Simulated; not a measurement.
# CaMgBr4 (Cmmm): refractive index against wavelength

The refractive index of CaMgBr4 (Cmmm) along x below the direct gap (3.36 eV on the mesh) is read from one computed spectrum, n = √(Re ε). x, y and z are the Cartesian axes of the input cell.

It takes space group Cmmm (No. 65, orthorhombic). Conventional cell: a = 9.427 Å, b = 9.458 Å, c = 4.157 Å, α = 90.00°, β = 90.00°, γ = 90.00°. Br on site h is surrounded by 1 Mg at 2.73 Å and 2 Ca at 2.87 Å. Br on site i is surrounded by 2 Mg at 2.73 Å and 1 Ca at 2.96 Å. Around Ca on site a lie 6 Br at 2.87 to 2.96 Å. Mg on site c is surrounded by 6 Br at 2.73 Å.

Method: PBE, independent particles, k-mesh 4×4×6 with interpolation inside its cells, Gaussian parameter 0.1 eV.

Launch of the response step: `dft run input.yaml --threads 2 --pin off --max-ram 5120MiB --backend cpu --events-out ev --progress --plain --runs-dir out`. The run took 2.9 min, on 2 threads of Arm Neoverse N1, with other jobs on the host.

| wavelength (nm) | photon energy E (eV) | n |
| --- | --- | --- |
| 1550 | 0.800 | 1.9126 |
| 1310 | 0.946 | 1.9158 |
| 1064 | 1.165 | ? |
| 850 | 1.459 | 1.9321 |
| 700 | 1.771 | 1.9462 |
| 633 | 1.959 | 1.9564 |
| 532 | 2.331 | 1.9813 |

In the single-oscillator model n² − 1 = E₀E_d/(E₀² − E²), so 1/(n² − 1) = E₀/E_d − E²/(E₀E_d) is linear in E².

Working, on the rows shown:

| x = E² (eV²) | y = 1/(n² − 1) |
| --- | --- |
| 0.639837 | 0.376217 |
| 0.895757 | 0.374491 |
| 2.12762 | 0.365897 |
| 3.13716 | 0.358719 |
| 3.83641 | 0.353669 |
| 5.43137 | 0.341816 |

Means: x̄ = 2.678, ȳ = 0.3618. Σ(x − x̄)(y − ȳ) = -0.1201, Σ(x − x̄)² = 16.77. Slope = -0.1201 / 16.77 = -0.007164; intercept = ȳ − slope · x̄ = 0.38099. Turned back into n, the line misses the rows shown by at most 0.00056.

Problem. Fill in the last column of the withheld row.

Solution. At x = 1.3578 the line gives y = 0.37126, that is 1.9219. The run gave 1.9218, so the interpolation is off by 5.8e-05, 0.1 % of the range in the table.

Refitted with all rows, the slope is -0.007166 and the intercept 0.381. These give E₀ = √(intercept/−slope) = 7.29 eV and E_d = E₀/intercept = 19.1 eV; E₀ is 2.2 times the direct gap. The electronic limit at long wavelengths, without lattice vibrations, is n = √(1 + 1/intercept) = 1.904. The structure is a model and need not exist. Excitons are left out and so are local fields; PBE gaps are as a rule too small. Spin-orbit coupling is left out.
